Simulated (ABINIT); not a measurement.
An input for ABINIT 10.8.3 (AlPO4 (P6_3mc)):

```
acell 3*1.0 Angstrom
rprim 
  5.286038595291 -0.000000000023 0.000000000000
  -2.643019297626 4.577843708919 0.000000000000
  0.000000000000 0.000000000000 8.629421130000
ntypat 3
znucl 13 15 8
natom 12
typat 1 1 2 2 3 3 3 3 3 3 3 3
xred 
  0.333333333333 0.666666666667 0.061953480000
  0.666666666667 0.333333333333 0.561953480000
  0.666666666667 0.333333333333 0.936991050000
  0.333333333333 0.666666666667 0.436991050000
  0.021461586667 0.510730793333 0.495434450000
  0.510730793333 0.021461586667 0.995434450000
  0.978538413333 0.489269206667 0.995434450000
  0.333333333333 0.666666666667 0.261550200000
  0.666666666667 0.333333333333 0.761550200000
  0.489269206667 0.510730793333 0.495434450000
  0.489269206667 0.978538413333 0.495434450000
  0.510730793333 0.489269206667 0.995434450000
pp_dirpath "pseudos"
pseudos "Al.upf, P.upf, O.upf"
ecut 36
ngkpt 3 3 2
nshiftk 1
shiftk 0 0 0
kptopt 1
chksymbreak 0
istwfk *1
occopt 1
irdwfk 1
optdriver 3
nband 88
ecuteps 1.85
inclvkb 2
awtr 1
symchi 1
indata_prefix "in"
outdata_prefix "out"
tmpdata_prefix "tmp"
```

```sh
OMP_NUM_THREADS=1 mpirun -n 8 abinit run.abi > log
```

Question: Estimate wall time and host memory on 8 MPI ranks of Arm Neoverse V1, shared host.

It took 42 s; on shared hardware allow 21 s to 85 s. Peak host memory was 3.9 GiB.

[Paths, hosts, dates, memory and timing lines, banners, echoed tables and standing remarks are left out of the program output.]

[Logs are printed without paths, hosts, clocks, repeated set-up lines and the standing remarks that a program may print on its own settings, such as how far it seeks lower states.]

[Runs of the session that timed out or met a known fault of the program may be left out.]

[Hosts, paths, dates, database ids (printed as entryN), source tags and the programs' standing remarks are cut or masked in the printed files.]

[G0W0 gaps are taken among the corrected bands and points alone; a level outside them can change the order at an edge.]

[Where the unnamed code stands beside ABINIT at settings called matched, ABINIT's density can come from a denser mesh and the files from another edition; pairs whose starting gaps differed by over 0.03 eV were left out, so agreement reads better than it is.]
